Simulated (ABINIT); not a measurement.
# A GW chain in ABINIT: AlAs (F-43m), part 2 of 3

How does a plane-wave GW calculation on AlAs (F-43m) run from the first input to the gap?

ABINIT 10.8.3; PBE and many-body steps on it, plane waves. Known limits of the many-body steps: not at the basis limit; exchange with frozen shells missing; screening head approximate; coarse k mesh.

So far. Step 2 (Ground state): The gap is indirect, with the least direct gap 0.61 eV higher.

## Step 3: Bands along the symmetry lines

Level of this step: DFT, PBE with spin-orbit coupling, plane waves, norm-conserving pseudopotentials (ABINIT).

Levels along a band path, at the cheap level, show where the edges lie and whether the meshes to come will hold them.

Contents of run.abi:

```
acell 3*1.0 Angstrom
rprim 
  0.000000000000 2.830400000000 2.830400000000
  2.830400000000 0.000000000000 2.830400000000
  2.830400000000 2.830400000000 -0.000000000000
ntypat 2
znucl 13 33
natom 2
typat 1 2
xred 
  0.000000000000 0.000000000000 0.000000000000
  0.250000000000 0.250000000000 0.250000000000
pp_dirpath "pseudos"
pseudos "Al.upf, As.upf"
ecut 38
nspinor 2
iscf -2
irdden 1
kptopt 0
nkpt 26
kpt 
  0.00000000 0.00000000 0.00000000
  -0.12500000 -0.12500000 0.00000000
  -0.25000000 -0.25000000 0.00000000
  -0.37500000 -0.37500000 0.00000000
  -0.50000000 -0.50000000 0.00000000
  -0.46875000 -0.46875000 0.06250000
  -0.43750000 -0.43750000 0.12500000
  -0.40625000 -0.40625000 0.18750000
  -0.37500000 -0.37500000 0.25000000
  -0.37500000 0.00000000 0.37500000
  -0.28125000 0.00000000 0.28125000
  -0.18750000 0.00000000 0.18750000
  -0.09375000 0.00000000 0.09375000
  0.00000000 0.00000000 0.00000000
  0.00000000 0.00000000 0.12500000
  0.00000000 0.00000000 0.25000000
  0.00000000 0.00000000 0.37500000
  -0.00000000 -0.00000000 0.50000000
  -0.12500000 -0.06250000 0.43750000
  -0.25000000 -0.12500000 0.37500000
  -0.37500000 -0.18750000 0.31250000
  -0.50000000 -0.25000000 0.25000000
  -0.50000000 -0.31250000 0.18750000
  -0.50000000 -0.37500000 0.12500000
  -0.50000000 -0.43750000 0.06250000
  -0.50000000 -0.50000000 0.00000000
istwfk *1
nband 34
nbdbuf 6
tolwfr 1e-08
nstep 40
prtwf 0
prtvol 0
indata_prefix "in"
outdata_prefix "out"
tmpdata_prefix "tmp"
```

Command:

```
$ OMP_NUM_THREADS=1 mpirun -n 4 abinit run.abi > log
```

Numbers of over 12 decimals in the logs are rounded to 6 here.

Output:

```text
.Version 10.8.3 of ABINIT. v10.8.2 released Aug 2026.

 Symmetries : space group F-4 3 m (#216); Bravais cF (face-center cubic)
[... echo of the input left out ...]
== DATASET  1 ==================================================================
-   mpi_nproc: 4, omp_nthreads: 1 (-1 if OMP is not activated)

--- !DatasetInfo
iteration_state: {dtset: 1, }
dimensions: {natom: 2, nkpt: 26, mband: 34, nsppol: 1, nspinor: 2, nspden: 1, mpw: 3479, }
cutoff_energies: {ecut:  38.0, pawecutdg:  -1.0, }
electrons: {nelect:   1.80000000E+01, charge:   0.00000000E+00, occopt:   1.00000000E+00, tsmear:   1.00000000E-02, }

 Real(R)+Recip(G) space primitive vectors, cartesian coordinates (Bohr,Bohr^-1):
 R(1)=  0.0000000  5.3486808  5.3486808  G(1)= -0.0934810  0.0934810  0.0934810
 R(2)=  5.3486808  0.0000000  5.3486808  G(2)=  0.0934810 -0.0934810  0.0934810
 R(3)=  5.3486808  5.3486808  0.0000000  G(3)=  0.0934810  0.0934810 -0.0934810
 Unit cell volume ucvol=  3.0603426E+02 bohr^3
 Angles (23,13,12)=  6.00000000E+01  6.00000000E+01  6.00000000E+01 degrees

 getcut: wavevector=  0.0000  0.0000  0.0000  ngfft=  45  45  45
         ecut(hartree)=     38.000   => boxcut(ratio)=   2.09621

--- Pseudopotential description ------------------------------------------------
- Al Generated using ONCVPSP code by D. R. Hamann
- 13.00000   3.00000  180423                  znucl, zion, pspdat
12 -101130 2 -1 1876                          pspcod,pspxc,lmax,lloc,mmax
     nproj     2     3     2     0
     spin-orbit psp
        nprojso     4     3     0
  pspatm : epsatm=    4.08388406
         --- l  ekb(1:nproj) -->
             0    0.728459    5.126852
             1    7.297014    0.832643    0.000200
             2   -2.770545   -0.637717
  spin-orbit 1    0.234230   -0.014006    0.008835   -0.000023
  spin-orbit 2    0.000885   -0.000331    0.000127
 pspatm: atomic psp has been read  and splines computed

- As Generated using ONCVPSP code by D. R. Hamann
- 33.00000  15.00000  180423                  znucl, zion, pspdat
12 -101130 2 -1 1358                          pspcod,pspxc,lmax,lloc,mmax
     nproj     2     4     2     0
     spin-orbit psp
        nprojso     4     3     0
  pspatm : epsatm=   28.91507663
         --- l  ekb(1:nproj) -->
             0    0.789276    7.851985
             1    5.654615    1.089084    0.008635    0.000076
[...]
spin-orbit 1    0.424743   -0.229476    0.054968   -0.003028
  spin-orbit 2    0.015684    0.012181   -0.000064
 pspatm: atomic psp has been read  and splines computed

--------------------------------------------------------------------------------

================================================================================
 prteigrs : about to open file out_EIG
 Non-SCF case, kpt    1 (  0.00000  0.00000  0.00000), residuals and eigenvalues=
[...]
3.68E-05  1.96E-05
[...]
4.9836E-01  4.9836E-01  5.6991E-01  5.7028E-01
 Non-SCF case, kpt    3 ( -0.25000 -0.25000  0.00000), residuals and eigenvalues=
[...]
4.47E-05  1.17E-04
[...]
Non-SCF case, kpt   25 ( -0.50000 -0.43750  0.06250), residuals and eigenvalues=
[...]
Non-SCF case, kpt   26 ( -0.50000 -0.50000  0.00000), residuals and eigenvalues=
[...]
1.8409E-01  1.8409E-01  2.1588E-01  2.1588E-01  5.0803E-01  5.0803E-01
  5.1303E-01  5.1303E-01  5.6371E-01  5.6371E-01  5.9638E-01  5.9639E-01
[...]
--- !ResultsGS
iteration_state: {dtset: 1, }
comment   : Summary of ground state results
lattice_vectors:
- [  0.0000000,   5.3486808,   5.3486808, ]
- [  5.3486808,   0.0000000,   5.3486808, ]
- [  5.3486808,   5.3486808,  -0.0000000, ]
lattice_lengths: [   7.56418,    7.56418,    7.56418, ]
lattice_angles: [ 60.000,  60.000,  60.000, ] # degrees, (23, 13, 12)
lattice_volume:   3.0603426E+02
convergence: {deltae:  0.000E+00, res2:  0.000E+00, residm:  9.957E-09, diffor:  0.000E+00, }
etotal    :  -1.08393824E+02
entropy   :   0.00000000E+00
fermie    :   1.34949964E-01
cartesian_stress_tensor: null
pressure_GPa: null
xred      :
- [  0.0000E+00,   0.0000E+00,   0.0000E+00, Al]
- [  2.5000E-01,   2.5000E-01,   2.5000E-01, As]
cartesian_forces: null
force_length_stats: {min: null, max: null, mean: null, }

 Integrated electronic density in atomic spheres:
 ------------------------------------------------
 Atom  Sphere_radius  Integrated_density
[...]
================================================================================

 ----iterations are completed or convergence reached----

 Mean square residual over all n,k,spin=   48.654E-10; max=  99.565E-10
 reduced coordinates (array xred) for    2 atoms
       0.000000000000      0.000000000000      0.000000000000
       0.250000000000      0.250000000000      0.250000000000

 cartesian coordinates (angstrom) at end:
    1      0.000000     0.000000     0.000000
    2      1.415200     1.415200     1.415200
 length scales=  1.889726125908  1.889726125908  1.889726125908 bohr
              =  1.000000000000  1.000000000000  1.000000000000 angstroms
 prteigrs : about to open file out_EIG
 Eigenvalues (hartree) for nkpt=  26  k points:
 kpt#   1, nband= 34, wtk=  1.00000, kpt=  0.0000  0.0000  0.0000 (reduced coord)
[...]
kpt#   2, nband= 34, wtk=  1.00000, kpt= -0.1250 -0.1250  0.0000 (reduced coord)
[...]
kpt#   3, nband= 34, wtk=  1.00000, kpt= -0.2500 -0.2500  0.0000 (reduced coord)
[...]
kpt#  25, nband= 34, wtk=  1.00000, kpt= -0.5000 -0.4375  0.0625 (reduced coord)
[...]
0.63489    0.63507
 kpt#  26, nband= 34, wtk=  1.00000, kpt= -0.5000 -0.5000  0.0000 (reduced coord)
[...]
0.05375    0.05375    0.18409    0.18409    0.21588    0.21588    0.50803    0.50803
   0.51303    0.51303    0.56371    0.56371    0.59638    0.59639    0.59708    0.59711
   0.61189    0.61739

== END DATASET(S) ==============================================================
================================================================================

 -outvars: echo values of variables after computation  --------
            nband          34
             nkpt          26
          spgroup         216
 [... the other variables as echoed above ...]

 Calculation completed.
```

Wall time 42 s (4 MPI ranks of Arm Neoverse V2, shared host); peak memory 0.38 GiB.

Numbers from this step:

```
gap                        : 1.337 eV
k of the valence top       : 0, 0, 0
k of the conduction bottom : -0.5, -0.5, 0
least direct gap           : 1.948 eV
```

The gap is 1.337 eV, as in the run before at this level.

Electronic bands along the path, in eV, zero at the top of the highest filled band:

| point | band 15 | band 16 | band 17 | band 18 | band 19 | band 20 | band 21 | band 22 |
| --- | --- | --- | --- | --- | --- | --- | --- | --- |
| Γ | 0.00 | 0.00 | 0.00 | 0.00 | 1.95 | 1.95 | 4.17 | 4.17 |
| halfway | -1.51 | -1.51 | -1.37 | -1.37 | 2.49 | 2.49 | 3.68 | 3.68 |
| X | -2.33 | -2.33 | -2.21 | -2.21 | 1.34 | 1.34 | 2.20 | 2.20 |
| halfway | -2.85 | -2.79 | -2.17 | -2.17 | 1.69 | 1.70 | 2.91 | 2.95 |
| U | -3.56 | -3.47 | -1.90 | -1.90 | 2.14 | 2.15 | 4.85 | 4.91 |
| jump to K | -3.56 | -3.47 | -1.90 | -1.90 | 2.14 | 2.15 | 4.85 | 4.91 |
| halfway | -2.14 | -2.06 | -0.56 | -0.55 | 3.59 | 3.63 | 4.85 | 4.89 |
| Γ | 0.00 | 0.00 | 0.00 | 0.00 | 1.95 | 1.95 | 4.17 | 4.17 |
| halfway | -0.67 | -0.67 | -0.49 | -0.49 | 2.52 | 2.52 | 4.80 | 4.80 |
| L | -1.01 | -1.01 | -0.84 | -0.84 | 2.04 | 2.04 | 4.58 | 4.58 |
| halfway | -2.83 | -2.75 | -1.66 | -1.62 | 3.54 | 3.60 | 4.15 | 4.15 |
| W | -3.35 | -3.22 | -2.92 | -2.91 | 4.23 | 4.23 | 5.49 | 5.60 |
| halfway | -2.85 | -2.76 | -2.63 | -2.62 | 2.40 | 2.40 | 3.29 | 3.33 |
| X | -2.33 | -2.33 | -2.21 | -2.21 | 1.34 | 1.34 | 2.20 | 2.20 |

## Step 4: Empty states on the mesh, 4×4×4 mesh, 68 bands

The sums over transitions need many empty states on a uniform mesh; this step solves for them.

Contents of run.abi:

```
acell 3*1.0 Angstrom
rprim 
  0.000000000000 2.830400000000 2.830400000000
  2.830400000000 0.000000000000 2.830400000000
  2.830400000000 2.830400000000 -0.000000000000
ntypat 2
znucl 13 33
natom 2
typat 1 2
xred 
  0.000000000000 0.000000000000 0.000000000000
  0.250000000000 0.250000000000 0.250000000000
pp_dirpath "pseudos"
pseudos "Al.upf, As.upf"
ecut 38
nspinor 2
ngkpt 4 4 4
nshiftk 1
shiftk 0 0 0
kptopt 1
chksymbreak 0
iscf -2
irdden 1
istwfk *1
nband 68
nbdbuf 6
tolwfr 1e-09
nstep 60
prtvol 0
indata_prefix "in"
outdata_prefix "out"
tmpdata_prefix "tmp"
```

Output:

```text
.Version 10.8.3 of ABINIT. v10.8.2 released Aug 2026.

 Symmetries : space group F-4 3 m (#216); Bravais cF (face-center cubic)
[... echo of the input left out ...]
== DATASET  1 ==================================================================
-   mpi_nproc: 4, omp_nthreads: 1 (-1 if OMP is not activated)

--- !DatasetInfo
iteration_state: {dtset: 1, }
dimensions: {natom: 2, nkpt: 8, mband: 68, nsppol: 1, nspinor: 2, nspden: 1, mpw: 3479, }
cutoff_energies: {ecut:  38.0, pawecutdg:  -1.0, }
electrons: {nelect:   1.80000000E+01, charge:   0.00000000E+00, occopt:   1.00000000E+00, tsmear:   1.00000000E-02, }

 Real(R)+Recip(G) space primitive vectors, cartesian coordinates (Bohr,Bohr^-1):
 R(1)=  0.0000000  5.3486808  5.3486808  G(1)= -0.0934810  0.0934810  0.0934810
 R(2)=  5.3486808  0.0000000  5.3486808  G(2)=  0.0934810 -0.0934810  0.0934810
 R(3)=  5.3486808  5.3486808  0.0000000  G(3)=  0.0934810  0.0934810 -0.0934810
 Unit cell volume ucvol=  3.0603426E+02 bohr^3
 Angles (23,13,12)=  6.00000000E+01  6.00000000E+01  6.00000000E+01 degrees

 getcut: wavevector=  0.0000  0.0000  0.0000  ngfft=  45  45  45
         ecut(hartree)=     38.000   => boxcut(ratio)=   2.09621

--- Pseudopotential description ------------------------------------------------
- Al Generated using ONCVPSP code by D. R. Hamann
- 13.00000   3.00000  180423                  znucl, zion, pspdat
12 -101130 2 -1 1876                          pspcod,pspxc,lmax,lloc,mmax
     nproj     2     3     2     0
     spin-orbit psp
        nprojso     4     3     0
  pspatm : epsatm=    4.08388406
         --- l  ekb(1:nproj) -->
             0    0.728459    5.126852
             1    7.297014    0.832643    0.000200
             2   -2.770545   -0.637717
  spin-orbit 1    0.234230   -0.014006    0.008835   -0.000023
  spin-orbit 2    0.000885   -0.000331    0.000127
 pspatm: atomic psp has been read  and splines computed

- As Generated using ONCVPSP code by D. R. Hamann
- 33.00000  15.00000  180423                  znucl, zion, pspdat
12 -101130 2 -1 1358                          pspcod,pspxc,lmax,lloc,mmax
     nproj     2     4     2     0
     spin-orbit psp
        nprojso     4     3     0
  pspatm : epsatm=   28.91507663
         --- l  ekb(1:nproj) -->
             0    0.789276    7.851985
             1    5.654615    1.089084    0.008635    0.000076
[...]
spin-orbit 1    0.424743   -0.229476    0.054968   -0.003028
  spin-orbit 2    0.015684    0.012181   -0.000064
 pspatm: atomic psp has been read  and splines computed

--------------------------------------------------------------------------------

================================================================================
 prteigrs : about to open file out_EIG
 Non-SCF case, kpt    1 (  0.00000  0.00000  0.00000), residuals and eigenvalues=
  2.77E-10  2.86E-10  3.42E-10  4.25E-10  2.15E-10  8.10E-10  3.14E-10  3.84E-10
  6.33E-10  8.88E-10  1.86E-10  6.04E-10  1.88E-10  3.63E-10  2.30E-10  5.00E-10
  6.37E-10  8.70E-10  1.72E-10  3.27E-10  2.72E-10  5.32E-10  2.64E-10  3.40E-10
[...]
3.80E-05  7.38E-05  4.07E-05  3.30E-04
 -1.1500E+00 -1.1500E+00 -1.1500E+00 -1.1500E+00 -1.1234E+00 -1.1234E+00
 -1.1232E+00 -1.1232E+00 -1.1232E+00 -1.1232E+00 -3.0484E-01 -3.0484E-01
  1.2396E-01  1.2396E-01  1.3495E-01  1.3495E-01  1.3495E-01  1.3495E-01
[...]
1.0909E+00  1.0909E+00  1.1434E+00  1.1434E+00  1.1434E+00  1.1434E+00
  1.1434E+00  1.1434E+00  1.4434E+00  1.4436E+00  1.4692E+00  1.4694E+00
  1.4697E+00  1.4704E+00
 prteigrs : prtvol=0 or 1, do not print more k-points.

--- !ResultsGS
iteration_state: {dtset: 1, }
comment   : Summary of ground state results
lattice_vectors:
- [  0.0000000,   5.3486808,   5.3486808, ]
- [  5.3486808,   0.0000000,   5.3486808, ]
- [  5.3486808,   5.3486808,  -0.0000000, ]
lattice_lengths: [   7.56418,    7.56418,    7.56418, ]
lattice_angles: [ 60.000,  60.000,  60.000, ] # degrees, (23, 13, 12)
lattice_volume:   3.0603426E+02
convergence: {deltae:  0.000E+00, res2:  0.000E+00, residm:  9.930E-10, diffor:  0.000E+00, }
etotal    :  -1.08393824E+02
entropy   :   0.00000000E+00
fermie    :   1.34949964E-01
cartesian_stress_tensor: null
pressure_GPa: null
xred      :
- [  0.0000E+00,   0.0000E+00,   0.0000E+00, Al]
- [  2.5000E-01,   2.5000E-01,   2.5000E-01, As]
cartesian_forces: null
force_length_stats: {min: null, max: null, mean: null, }

 Integrated electronic density in atomic spheres:
 ------------------------------------------------
 Atom  Sphere_radius  Integrated_density
[...]
================================================================================

 ----iterations are completed or convergence reached----

 Mean square residual over all n,k,spin=   50.826E-11; max=  99.299E-11
 reduced coordinates (array xred) for    2 atoms
       0.000000000000      0.000000000000      0.000000000000
       0.250000000000      0.250000000000      0.250000000000

 cartesian coordinates (angstrom) at end:
    1      0.000000     0.000000     0.000000
    2      1.415200     1.415200     1.415200
 length scales=  1.889726125908  1.889726125908  1.889726125908 bohr
              =  1.000000000000  1.000000000000  1.000000000000 angstroms
 prteigrs : about to open file out_EIG
 Eigenvalues (hartree) for nkpt=   8  k points:
 kpt#   1, nband= 68, wtk=  0.01563, kpt=  0.0000  0.0000  0.0000 (reduced coord)
[...]
1.07577    1.07577    1.08367    1.08367    1.09089    1.09089    1.09089    1.09089
   1.14340    1.14340    1.14340    1.14340    1.14340    1.14340    1.44343    1.44357
   1.46921    1.46938    1.46970    1.47044
 prteigrs : prtvol=0 or 1, do not print more k-points.

== END DATASET(S) ==============================================================
================================================================================

 -outvars: echo values of variables after computation  --------
            nband          68
             nkpt           8
          spgroup         216
 [... the other variables as echoed above ...]

 Calculation completed.
```

Run time: 30 s. Hardware: 4 MPI ranks; peak memory 0.36 GiB; 2 min of CPU time.

This step gave:

```yaml
gap: 1.337 eV
k_of_the_valence_top: 0, 0, 0
k_of_the_conduction_bottom: 0.5, 0.5, 0
least_direct_gap: 1.948 eV
k_points_computed: 8
lowest_point_of_the_top_converged_band_above_the_valence_top: 26.72 eV
```

On this mesh the gap is 1.337 eV.

## Step 5: Screening, 4×4×4 mesh, 62 bands, screening to 98 eV

The RPA dielectric matrix is built and inverted for each q.

This step: RPA screening on PBE with spin-orbit coupling, plane waves, norm-conserving pseudopotentials.

run.abi, as its differences from that of step 4:

```diff
@@ -21,10 +21,11 @@
 chksymbreak 0
-iscf -2
-irdden 1
 istwfk *1
-nband 68
-nbdbuf 6
-tolwfr 1e-09
-nstep 60
-prtvol 0
+occopt 1
+irdwfk 1
+optdriver 3
+nband 62
+ecuteps 3.6
+inclvkb 0
+awtr 1
+symchi 1
 indata_prefix "in"
```

Output:

```text
.Version 10.8.3 of ABINIT. v10.8.2 released Aug 2026.

 Symmetries : space group F-4 3 m (#216); Bravais cF (face-center cubic)
[... echo of the input left out ...]
== DATASET  1 ==================================================================
-   mpi_nproc: 4, omp_nthreads: 1 (-1 if OMP is not activated)

--- !DatasetInfo
iteration_state: {dtset: 1, }
dimensions: {natom: 2, nkpt: 8, mband: 62, nsppol: 1, nspinor: 2, nspden: 1, mpw: 3479, }
cutoff_energies: {ecut:  38.0, pawecutdg:  -1.0, }
electrons: {nelect:   1.80000000E+01, charge:   0.00000000E+00, occopt:   1.00000000E+00, tsmear:   1.00000000E-02, }

 SCREENING: Calculation of the susceptibility and dielectric matrices

 Based on a program developped by R.W. Godby, V. Olevano, G. Onida, and L. Reining.
 Incorporated in ABINIT by V. Olevano, G.-M. Rignanese, and M. Torrent.
.Using double precision arithmetic ; gwpc =  8

[... cell and pseudopotentials left out ...]
--------------------------------------------------------------------------------

 ==== K-mesh for the wavefunctions ====
 Number of points in the irreducible wedge :     8
[... list of points left out ...]
 Together with 24 symmetry operations and time-reversal symmetry
 yields    64 points in the full Brillouin Zone.

 ==== Q-mesh for the screening function ====
 Number of points in the irreducible wedge :     8
[... list of points left out ...]
 Together with 24 symmetry operations and time-reversal symmetry
 yields    64 points in the full Brillouin Zone.

 setmesh: FFT mesh size selected  =    27x   27x   27
          total number of points  =        19683

 vcoul_init : cutoff-mode = AUXILIARY_FUNCTION
 q-points for optical limit:   1
     1)      0.000010    0.000020    0.000030

- screening: taking advantage of time-reversal symmetry
- Maximum band index for partially occupied states nbvw = 18
- Remaining bands to be divided among processors   nbcw = 44
- Number of bands treated by each node ~11

 Number of electrons calculated from density =   18.0000; Expected =   18.0000
 average of density, n =  0.058817
 r_s =    1.5952
 omega_plasma =   23.3941 [eV]

 calculating chi0 at frequencies [eV] :
  1    0.000000E+00    0.000000E+00
  2    0.000000E+00    2.339413E+01

--------------------------------------------------------------------------------
  q-point number  1        q = ( 0.000000, 0.000000, 0.000000) [r.l.u.]
--------------------------------------------------------------------------------
[... chi0 elements left out ...]
 For q-point:  0.000010 0.000020 0.000030
  dielectric constant =  13.8591
  dielectric constant without local fields =  15.6230

  Average fulfillment of the sum rule on Im[epsilon] for q-point    1 :     31.53  [%]
[... wings left out ...]
  q-point number  2        q = ( 0.250000, 0.000000, 0.000000) [r.l.u.]
--------------------------------------------------------------------------------
[... chi0 elements left out ...]
  Average fulfillment of the sum rule on Im[epsilon] for q-point    2 :     45.29  [%]

 [... 6 further q-points ...]
```

Elapsed: 28 s, on 4 MPI ranks; peak memory 0.96 GiB.

This step gave:

- ε∞ with local fields, on this mesh, along the program's q direction: 13.86
- the same without local fields: 15.62
- plasma frequency: 23.39 eV
- plane waves in the screening matrix: 113

Local fields lower ε∞ by 11 %. On a Γ-centred mesh this coarse the value itself is usually too large, while a short band sum pulls it down.

[end of part 2 of 3]

[Paths, hosts, dates, memory and timing lines, banners, echoed tables and standing remarks are left out of the program output.]

[Logs are printed without paths, hosts, clocks, repeated set-up lines and the standing remarks that a program may print on its own settings, such as how far it seeks lower states.]

[Runs of the session that timed out or met a known fault of the program may be left out.]

[Hosts, paths, dates, database ids (printed as entryN), source tags and the programs' standing remarks are cut or masked in the printed files.]

[G0W0 gaps are taken among the corrected bands and points alone; a level outside them can change the order at an edge.]

[Where the unnamed code stands beside ABINIT at settings called matched, ABINIT's density can come from a denser mesh and the files from another edition; pairs whose starting gaps differed by over 0.03 eV were left out, so agreement reads better than it is.]
